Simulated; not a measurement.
# H_i (bond centre, by Br) (+1) in a 54-atom cell of LiBr (Fm-3m)

Aim: the structure, spin and electronic states of H_i (bond centre, by Br) in LiBr (Fm-3m) with charge +1. The model is a cell of 54 host atoms with 1 H put in.

Program: an electronic-structure code. Level of theory: plane-wave PAW DFT, PBE; relaxation and single points of a defect supercell at fixed charge in a uniform background. Results are calculated unless marked as measured.

## 1. The structure

The cell holds 55 atoms: 27 Li, 27 Br and 1 H. Its edges and angles: a = 11.686 Å, b = 11.686 Å, c = 11.686 Å, α = 60.0°, β = 60.0°, γ = 60.0°. It derives from LiBr (space group Fm-3m). Nearest the centre at fractional (0.417, 0.583, 0.583): H55 at 0.00 Å, Br28 at 1.38 Å, Li35 at 1.38 Å, Li51 at 3.08 Å, Li47 at 3.08 Å, Li29 at 3.08 Å, Li33 at 3.08 Å, Br16 at 3.08 Å. The cell carries charge +1.

Coordinates:

```xyz
55
Lattice="0.0000 8.2633 8.2633 8.2633 0.0000 8.2633 8.2633 8.2633 0.0000" Properties=species:S:1:pos:R:3 pbc="T T T"
Li    0.0000    0.0000    0.0000
Br    2.7544    2.7544    2.7544
Li    2.7544    2.7544    0.0000
Br    5.5089    5.5089    2.7544
Li    5.5089    5.5089    0.0000
Br    8.2633    8.2633    2.7544
Li    2.7544    0.0000    2.7544
Br    5.5089    2.7544    5.5089
Li    5.5089    2.7544    2.7544
Br    8.2633    5.5089    5.5089
Li    8.2633    5.5089    2.7544
Br   11.0178    8.2633    5.5089
Li    5.5089    0.0000    5.5089
Br    8.2633    2.7544    8.2633
Li    8.2633    2.7544    5.5089
Br   11.0178    5.5089    8.2633
Li   11.0178    5.5089    5.5089
Br   13.7722    8.2633    8.2633
Li    0.0000    2.7544    2.7544
Br    2.7544    5.5089    5.5089
Li    2.7544    5.5089    2.7544
Br    5.5089    8.2633    5.5089
Li    5.5089    8.2633    2.7544
Br    8.2633   11.0178    5.5089
Li    2.7544    2.7544    5.5089
Br    5.5089    5.5089    8.2633
Li    5.5089    5.5089    5.5089
Br    8.2633    8.2633    8.2633
Li    8.2633    8.2633    5.5089
Br   11.0178   11.0178    8.2633
Li    5.5089    2.7544    8.2633
Br    8.2633    5.5089   11.0178
Li    8.2633    5.5089    8.2633
Br   11.0178    8.2633   11.0178
Li   11.0178    8.2633    8.2633
Br   13.7722   11.0178   11.0178
Li    0.0000    5.5089    5.5089
Br    2.7544    8.2633    8.2633
Li    2.7544    8.2633    5.5089
Br    5.5089   11.0178    8.2633
Li    5.5089   11.0178    5.5089
Br    8.2633   13.7722    8.2633
Li    2.7544    5.5089    8.2633
Br    5.5089    8.2633   11.0178
Li    5.5089    8.2633    8.2633
Br    8.2633   11.0178   11.0178
Li    8.2633   11.0178    8.2633
Br   11.0178   13.7722   11.0178
Li    5.5089    5.5089   11.0178
Br    8.2633    8.2633   13.7722
Li    8.2633    8.2633   11.0178
Br   11.0178   11.0178   13.7722
Li   11.0178   11.0178   11.0178
Br   13.7722   13.7722   13.7722
H     9.6405    8.2633    8.2633
```

Known beforehand: the electronic dielectric constant, 3.56, and the static one, 12.63, from a response run on this crystal (DFPT, PBEsol) at that run's own cell.

The cell's shortest repeat is 11.7 Å.

## 2. Geometry, PBE

Each atom starts 0.05 Å or so off its site in a random direction: a symmetric start keeps its symmetry, and would miss off-centre moves and Jahn–Teller distortions. Forces are taken at the zone centre alone. The cell holds 1 electron fewer than the neutral one, with a uniform background that keeps it neutral on the whole.

File qp1.relax_smeared/input.yaml:

```yaml
crystal:
  lattice:
    - [0.0, 2.75444022, 2.75444022]
    - [2.75444022, 0.0, 2.75444022]
    - [2.75444022, 2.75444022, 0.0]
  atoms:
    - { symbol: Li, position: [0.0, 0.0, 0.0] }
    - { symbol: Br, position: [0.5, 0.5, 0.5] }
  supercell: [3, 3, 3]
  defects:
    - { interstitial: { symbol: H, position: [0.416667, 0.583333, 0.583333] } }
total_charge: 1
basis:
  ecutwfc: 420
  xc_grid: 2
hamiltonian:
  xc: pbe
kpoints:
  mp_grid: { grid: [1, 1, 1] }
scf:
  occupations: { method: fermi_dirac, width: 0.01 }
  max_iter: 80
output:
  forces: true
  charged_corrections: { epsilon: 3.56, static_epsilon: 12.63 }
relax:
  f_tol: 0.01
  max_steps: 80
  random_displacement: { amplitude: 0.05, seed: 7 }
checkpoint:
  write: "../qp1.relax_smeared.run"
  compress: false
  write_wavefunctions: true
  write_every: 100000
```

The run is started by

```
> dft run input.yaml --threads 4 --pin off --max-ram 7536MiB --backend cpu --events-out ev --progress --plain --runs-dir out
```

Numbers of over 12 decimals in the logs are rounded to 6 here.

Output:

```text
[... repeated set-up lines and file paths are left out, and long positions are rounded to six places ...]
Engine: dft, aarch64-unknown-linux-gnu
Pseudopotentials: kind: paw
Pseudopotential: Li, paw, valence charge 3, recommended cutoff 420 eV (normal), Li.paw
Pseudopotential: Br, paw, valence charge 7, recommended cutoff 420 eV (normal), Br.paw
Pseudopotential: H, paw, valence charge 1, recommended cutoff 420 eV (normal), H.paw
Functional definition: PBE
  parameter kappa = 0.804
  parameter beta = 0.066725
  exchange = pbe_x(kappa = kappa, mu = beta*pi^2/3)
  correlation = pbe_c(beta = beta)
Crystal: 55 atoms, lattice volume = 1128.480 Å³
Basis set: ecut = 420 eV, 22123 PW (Γ), exchange–correlation on 160×160×160 points (8 copies of the dense FFT grid, shifted against one another)
Bands: 190, of which v1, the nominal top of the filled ones, is band 135 counted from 1 (134 counted from 0)
Symmetry: 1 space group operations
k-points: 1
Non-local potential: Li, projectors of the file, l = 0: 3, l = 1: 2, l = 2: 1
Non-local potential: Br, projectors of the file, l = 0: 2, l = 1: 2, l = 2: 2
Non-local potential: H, projectors of the file, l = 0: 2, l = 1: 1
PAW form: soft (Blöchl's): semilocal exchange-correlation on the pseudo side does not see the compensation charge
PAW one-centre angular grid: Li, 110 points (default); XC on 64 Gauss nodes
PAW one-centre angular grid: Br, 110 points (default); XC on 64 Gauss nodes
PAW one-centre angular grid: H, 110 points (default); XC on 64 Gauss nodes
Initial density: superposition of atomic densities (neutral atoms scaled as one to the charged cell's electrons: chi_scale 0, normalization atom), corrected by the library's trained network
Initial wavefunctions: pseudopotential atomic-orbital guess
Functional: x = pbe(κ = 0.804, μ = 0.219515), c = pbe(β = 0.066725)
SCF iter   1: F=—  HF=-80770.288884 eV  |F-HF|=—  |Δ(HF+E_count)|=         —  Δρ=3.57e-3  dr2=3.61e-1  ethr=1.77e-3  ⟨swp⟩=9.0  Hψ=993  notcnv=0  defer=32
preconditioner: auto → Resta (q_TF=auto, 2.150 Å⁻¹)  ε∞=2.9  [insulator: Δε(μ)=3.302 eV  Ē_g=11.719 eV  σ=0.010 eV  W_gap=1.00  n_scr=168 (ndim 8)  ℏωp=16.2 eV  f_vac=0.000  D(μ)=0.00/eV (n_scr^D=0)  ε∞_Penn≈2.9]
SCF iter   2: F=—  HF=-80770.188182 eV  |F-HF|=—  |Δ(HF+E_count)|=   1.01e-1  Δρ=1.67e-3  dr2=7.60e-2  ethr=1.34e-4  ⟨swp⟩=3.0  Hψ=312  notcnv=0  defer=46
SCF iter   3: F=—  HF=-80770.163068 eV  |F-HF|=—  |Δ(HF+E_count)|=   2.51e-2  Δρ=4.92e-4  dr2=5.63e-3  ethr=2.82e-5  ⟨swp⟩=4.0  Hψ=292  notcnv=0  defer=49
SCF iter   4: F=—  HF=-80770.162419 eV  |F-HF|=—  |Δ(HF+E_count)|=   6.48e-4  Δρ=1.16e-4  dr2=2.80e-4  ethr=2.08e-6  ⟨swp⟩=3.0  Hψ=447  notcnv=0  defer=49
SCF iter   5: F=—  HF=-80770.163285 eV  |F-HF|=—  |Δ(HF+E_count)|=   8.66e-4  Δρ=3.38e-5  dr2=1.61e-5  ethr=1.04e-7  ⟨swp⟩=3.0  Hψ=240  notcnv=0  defer=49
SCF iter   6: F=-80770.163294 eV  HF=-80770.163293 eV  |F-HF|=1.94e-7  |Δ(HF+E_count)|=   8.03e-6  Δρ=6.02e-6  dr2=5.77e-7  ethr=9.26e-10  ⟨swp⟩=6.0  Hψ=614  notcnv=0
SCF 1 converged in 6 iterations: F = -80770.163294 eV  dr2 = 5.77e-7
  greatest PAW one-centre occupation: 1.000 electrons in one spin orbital (limit 2), on the Li atom at site 10 (counted from 0), in its partial waves of l = 0
relax step   1: F+E_penalty+E_count = -80770.16329356 eV  Δ(F+E_penalty+E_count) = +0.000e0 eV  max|allowed force component| = 3.425e0 eV/Å  Δτ_max = 0.0000 Å  (6 SCF iters, dr2 threshold 2.50e-6 eV, accepted)
[... the SCF cycles and remarks between the steps are left out from here to the last step ...]
relax step   2: F+E_penalty+E_count = -80771.33957207 eV  Δ(F+E_penalty+E_count) = -1.176e0 eV  max|allowed force component| = 2.042e0 eV/Å  Δτ_max = 0.1910 Å  (5 SCF iters, dr2 threshold 1.00e-4 eV, accepted)
relax step   3: F+E_penalty+E_count = -80771.79181351 eV  Δ(F+E_penalty+E_count) = -4.522e-1 eV  max|allowed force component| = 1.268e0 eV/Å  Δτ_max = 0.2000 Å  (5 SCF iters, dr2 threshold 1.00e-4 eV, accepted)
relax step   4: F+E_penalty+E_count = -80772.05314381 eV  Δ(F+E_penalty+E_count) = -2.613e-1 eV  max|allowed force component| = 6.127e-1 eV/Å  Δτ_max = 0.1949 Å  (5 SCF iters, dr2 threshold 1.00e-4 eV, accepted)
relax step   5: F+E_penalty+E_count = -80772.13946579 eV  Δ(F+E_penalty+E_count) = -8.632e-2 eV  max|allowed force component| = 6.534e-1 eV/Å  Δτ_max = 0.1945 Å  (4 SCF iters, dr2 threshold 8.76e-5 eV, accepted)
relax step   6: F+E_penalty+E_count = -80772.22177864 eV  Δ(F+E_penalty+E_count) = -8.231e-2 eV  max|allowed force component| = 4.853e-1 eV/Å  Δτ_max = 0.1940 Å  (4 SCF iters, dr2 threshold 9.96e-5 eV, accepted)
relax step   7: F+E_penalty+E_count = -80772.31257651 eV  Δ(F+E_penalty+E_count) = -9.080e-2 eV  max|allowed force component| = 2.429e-1 eV/Å  Δτ_max = 0.1952 Å  (4 SCF iters, dr2 threshold 1.00e-4 eV, accepted)
relax step   8: F+E_penalty+E_count = -80772.40838221 eV  Δ(F+E_penalty+E_count) = -9.581e-2 eV  max|allowed force component| = 1.441e-1 eV/Å  Δτ_max = 0.2000 Å  (5 SCF iters, dr2 threshold 1.48e-5 eV, accepted)
relax step   9: F+E_penalty+E_count = -80772.46607814 eV  Δ(F+E_penalty+E_count) = -5.770e-2 eV  max|allowed force component| = 1.869e-1 eV/Å  Δτ_max = 0.1949 Å  (6 SCF iters, dr2 threshold 5.20e-6 eV, accepted)
relax step  10: F+E_penalty+E_count = -80772.46843938 eV  Δ(F+E_penalty+E_count) = -2.361e-3 eV  max|allowed force component| = 2.375e-1 eV/Å  Δτ_max = 0.1367 Å  (5 SCF iters, dr2 threshold 1.23e-5 eV, accepted)
relax step  11: F+E_penalty+E_count = -80772.48902536 eV  Δ(F+E_penalty+E_count) = -2.059e-2 eV  max|allowed force component| = 1.738e-2 eV/Å  Δτ_max = 0.0938 Å  (4 SCF iters, dr2 threshold 5.64e-5 eV, accepted)
relax step  12: F+E_penalty+E_count = -80772.48902683 eV  Δ(F+E_penalty+E_count) = -1.478e-6 eV  max|allowed force component| = 1.756e-2 eV/Å  Δτ_max = 0.0000 Å  (4 SCF iters, accepted)
relax step  13: F+E_penalty+E_count = -80772.48969643 eV  Δ(F+E_penalty+E_count) = -6.696e-4 eV  max|allowed force component| = 3.521e-3 eV/Å  Δτ_max = 0.0284 Å  (5 SCF iters, accepted)
SCF iter   1: F=—  HF=-80772.488934 eV  |F-HF|=—  |Δ(HF+E_count)|=         —  Δρ=4.10e-4  dr2=1.19e-3  ethr=5.01e-6  ⟨swp⟩=7.0  Hψ=538  notcnv=0  defer=46
SCF iter   2: F=—  HF=-80772.488896 eV  |F-HF|=—  |Δ(HF+E_count)|=   3.79e-5  Δρ=2.16e-4  dr2=3.16e-4  ethr=4.39e-7  ⟨swp⟩=2.0  Hψ=285  notcnv=0  defer=46
SCF iter   3: F=—  HF=-80772.488938 eV  |F-HF|=—  |Δ(HF+E_count)|=   4.17e-5  Δρ=2.03e-5  dr2=5.14e-6  ethr=1.17e-7  ⟨swp⟩=2.0  Hψ=238  notcnv=0  defer=46
SCF iter   4: F=—  HF=-80772.489850 eV  |F-HF|=—  |Δ(HF+E_count)|=   9.12e-4  Δρ=4.99e-6  dr2=3.41e-7  ethr=1.90e-9  ⟨swp⟩=2.0  Hψ=279  notcnv=0  defer=46
SCF iter   5: F=-80772.489850 eV  HF=-80772.489850 eV  |F-HF|=1.51e-9  |Δ(HF+E_count)|=   2.38e-7  Δρ=1.51e-6  dr2=3.69e-8  ethr=3.70e-11  ⟨swp⟩=6.0  Hψ=612  notcnv=0
SCF 14 converged in 5 iterations: F = -80772.489850 eV  dr2 = 3.69e-8
relax step  14: F+E_penalty+E_count = -80772.48985046 eV  Δ(F+E_penalty+E_count) = -1.540e-4 eV  max|allowed force component| = 3.563e-3 eV/Å  Δτ_max = 0.0236 Å  (5 SCF iters, accepted)
NSCF: frozen V_eff on 1 k-points
the band table was solved once a step of the walk had ended and its energy, with any forces and stress, was formed, with the checks that follow a solve (1096 applications of the Hamiltonian). They found nothing against the state; [...]
SCF converged after 5 iterations
Free energy (F): -80772.489850 eV
Harris-Foulkes:  -80772.489850 eV  (|F-HF|=1.51e-9)
Internal energy: -80772.489850 eV  (E = F + TS)
E sigma→0 (E₀):  -80772.489850 eV
Fermi energy:    4.325921 eV
--- Per-component energies (eV) ---
  E_band       = -2761.468912
  E_kinetic    = 4216.702810
  E_local      = -8505.242325  (includes V_loc(G=0)·N_el)
  E_nonlocal   = 1002.218882
  E_hartree    = 2191.111272
  E_xc         = -7455.287919
  E_vxc        = -3200.391520  (∫ρ·V_xc dr)
  E_paw        = -61225.464347  (= ΣΔE_a)
  E_vpaw       = -656.979242  (= ΣTr[D̂ρ^β])
  E_aug_tail   = -0.000684  (compensation charges beyond the density's cutoff)
  E_ewald      = -10996.527539
  E_smearing   = -0.000000  (= −TS)
  E_closure    = 0.000000  (closes the sum)
  E_deformation_potential = 10.549245  (in the stress; not in F)
  Σ components = -80772.489850   (vs F -80772.489850, Δ=0.00e0)
--- Forces (eV/Å), atoms counted from 1 ---
  atom   1  Li     0.00012567    -0.00044366    -0.00008326
  atom   2  Br     0.00071275     0.00013433    -0.00008996
  [... 9 atoms left out ...]
  atom  12  Br     0.00015753    -0.00029103    -0.00118668
  [... 15 atoms left out ...]
  atom  28  Br    -0.00150850     0.00136543     0.00045870
  atom  29  Li     0.00045135    -0.00017575     0.00001757
  atom  30  Br     0.00063730     0.00020174    -0.00015634
  [... 2 atoms left out ...]
  atom  33  Li    -0.00077867    -0.00040599    -0.00000869
  atom  34  Br     0.00019832    -0.00089084     0.00052799
  atom  35  Li     0.00028310     0.00073837     0.00018739
  [... 11 atoms left out ...]
  atom  47  Li    -0.00049226     0.00130105    -0.00015880
  [... 3 atoms left out ...]
  atom  51  Li     0.00037314    -0.00015584     0.00006452
  [... 3 atoms left out ...]
  atom  55  H      0.00103818    -0.00356176    -0.00018236
  max |Σ_I F_I| component: 4.69e-5 eV/Å
--- Charged-cell corrections in eV (Makov–Payne, q = +1.000 e, ε = 12.630) ---
  F (periodic)     = -80772.489850  (uncorrected; the corrections below are reported, never added to it)
  E_corr1          = +0.158147  (monopole, q²α_M/2εL)
  F Makov-Payne    = -80772.331704  (F + E_corr1; no measured alignment; for a localised charge, not one spread in a band: unchecked)
  no potential alignment in this run, which stands beside a crystal: run the host's input off dft write-host-input, and read the two finished runs by dft place-levels (neither reads a slab, a wire or a sheet, whose cell leaves a vacuum)
--- Band table (eV) ---
  k-point 0: bands = ["-42.4491", "-42.4490", "-42.4179", "-42.4177", [... 182 left out ...] "11.1727", "11.2359", "11.2430", "11.2452"]
--- Relaxed structure (14 steps of the walk, 14 accepted, 0 SCFs on fresh bases) ---
  F+E_penalty+E_count = -80772.48985046 eV   max|allowed force component| = 3.563e-3 eV/Å
  atoms:
    - { symbol: Li, position: [0.001588, -0.001807, 0.001500] }
    - { symbol: Br, position: [0.165590, 0.160221, 0.172735] }
    [... 9 atoms left out ...]
    - { symbol: Br, position: [0.167270, 0.498625, 0.838285] }
    [... 15 atoms left out ...]
    - { symbol: Br, position: [0.480511, 0.519200, 0.501668] }
    - { symbol: Li, position: [0.326367, 0.325315, 0.675562] }
    - { symbol: Br, position: [0.503571, 0.496205, 0.838533] }
    [... 2 atoms left out ...]
    - { symbol: Li, position: [0.333830, 0.665950, 0.298734] }
    - { symbol: Br, position: [0.501180, 0.832481, 0.504405] }
    - { symbol: Li, position: [0.333890, 0.665789, 0.704446] }
    [... 11 atoms left out ...]
    - { symbol: Li, position: [0.679134, 0.320661, 0.682680] }
    [... 3 atoms left out ...]
    - { symbol: Li, position: [0.674438, 0.673444, 0.327483] }
    [... 3 atoms left out ...]
    - { symbol: H, position: [0.334990, 0.664763, 0.501624] }
```

The job ended after 53 s (4 threads of Arm Neoverse V1, shared host; peak memory 1.1 GiB; 3.3 min of CPU time).

The steps of the relaxation:

```
step  energy less that of the first step (eV)  largest force component (eV/Å)
   1                                   0.0000                          3.4251
   2                                  -1.1763                          2.0417
   3                                  -1.6285                          1.2684
   4                                  -1.8899                          0.6127
   5                                  -1.9762                          0.6534
   6                                  -2.0585                          0.4853
   7                                  -2.1493                          0.2429
   8                                  -2.2451                          0.1441
   9                                  -2.3028                          0.1869
  10                                  -2.3051                          0.2375
  11                                  -2.3257                          0.0174
  12                                  -2.3257                          0.0176
  13                                  -2.3264                          0.0035
  14                                  -2.3266                          0.0036
```

The atoms that moved most (Å, from the sites as typed, ahead of the random displacement, the mean shift of all atoms taken out):

| atom | dx | dy | dz | length |
| --- | --- | --- | --- | --- |
| H55 | -0.007 | -1.344 | 0.000 | 1.344 |
| Li35 | 0.300 | 0.323 | -0.001 | 0.441 |
| Li33 | -0.296 | -0.276 | 0.000 | 0.405 |
| Br16 | -0.178 | 0.200 | 0.000 | 0.268 |
| Li47 | 0.023 | 0.241 | 0.000 | 0.242 |
| Li5 | 0.219 | 0.044 | 0.000 | 0.224 |
| Br28 | 0.168 | -0.141 | 0.000 | 0.220 |
| Li45 | -0.218 | 0.002 | 0.000 | 0.218 |

The largest force component ends at 0.0036 eV/Å, within the tolerance of 0.01 eV/Å. The energy fell by 2.33 eV, counted from the randomly displaced start.

Neighbours of H55 at the end:

```csv
atom,distance (Å)
Br28,1.701
Br16,1.708
Li35,2.370
Li33,2.371
Br12,3.398
Br34,3.398
Br10,3.400
Br32,3.400
```

Among the atoms that came to bonding distance: Br16–H55 1.71 Å (from 3.08).

[end of part 1 of 2]

[Logs are printed without paths, hosts, clocks, repeated set-up lines and the standing remarks that a program may print on its own settings, such as how far it seeks lower states.]

[Hosts, paths, dates, database ids (printed as entryN), source tags and the programs' standing remarks are cut or masked in the printed files.]

[A defect's name tells the site on which it was built; relaxed atoms can leave that site.]

[For some hosts the program warned that the k-mesh of the response run may be too coarse for force constants and the static dielectric constant; such warnings are not shown here.]
